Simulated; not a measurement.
All by the program, r2SCAN, independent particles, without spin-orbit coupling, without spin polarisation; meshes and broadenings differ.

Question: Order these by Drude plasma energy along the first axis, lowest first.
A. TiSi2 (Cmcm), 14.2 Å³ an atom
B. ZrB2 (P6/mmm), 10.2 Å³ an atom
C. Si2Mo (I4/mmm), 13.4 Å³ an atom
D. Ru (P6_3/mmc), 13.6 Å³ an atom

Answer: C (2.27 eV), A (3.70 eV), B (4.60 eV), D (8.60 eV).

For reference: Ru, a metal, with a Drude term, main peak of the conductivity above 1 eV at 2.27 eV; ZrB2, a metal, with a Drude term, main peak of the conductivity above 1 eV at 9.52 eV; Si2Mo, a metal, with a Drude term, main peak of the conductivity above 1 eV at 6.14 eV; TiSi2, a metal, with a Drude term, main peak of the conductivity above 1 eV at 5.56 eV.

Wall times in the study that this comes from, which may hold more runs than are used here, on shared hosts:

| run | level | formula | atoms | k-mesh | cutoff | dense mesh | hardware | wall time |
| --- | --- | --- | --- | --- | --- | --- | --- | --- |
| SCF and bands | PBE | Ru | 2 | 9×9×5 | 420 eV | – | 4 threads of Intel Xeon 6975P-C (Granite Rapids) | 6.9 s |
| SCF and optical response | r2SCAN | Ru | 2 | 12×12×7 | 500 eV | 15×15×8 | 4 threads of Intel Xeon 6975P-C (Granite Rapids) | 57 s |
| SCF and bands | PBE | ZrB2 | 3 | 8×8×6 | 420 eV | – | 4 threads of Intel Xeon Platinum 8488C (Sapphire Rapids) | 0.54 s |
| SCF and optical response | r2SCAN | ZrB2 | 3 | 11×11×8 | 500 eV | 12×12×10 | 4 threads of Intel Xeon Platinum 8488C (Sapphire Rapids) | 66 s |
| SCF and bands | PBE | Si2Mo | 3 | 10×10×10 | 420 eV | – | 4 threads of Intel Xeon Platinum 8488C (Sapphire Rapids) | 3.3 s |
| SCF and optical response | r2SCAN | Si2Mo | 3 | 13×13×13 | 500 eV | 16×16×16 | 4 threads of Intel Xeon Platinum 8488C (Sapphire Rapids) | 45 s |
| SCF and bands | PBE | TiSi2 | 6 | 7×7×6 | 420 eV | – | 4 threads of Arm Neoverse V1 | 3.7 s |
| SCF and optical response | r2SCAN | TiSi2 | 6 | 7×7×6 | 500 eV | 6×6×6 | 4 threads of Arm Neoverse V1 | 4.4 min |
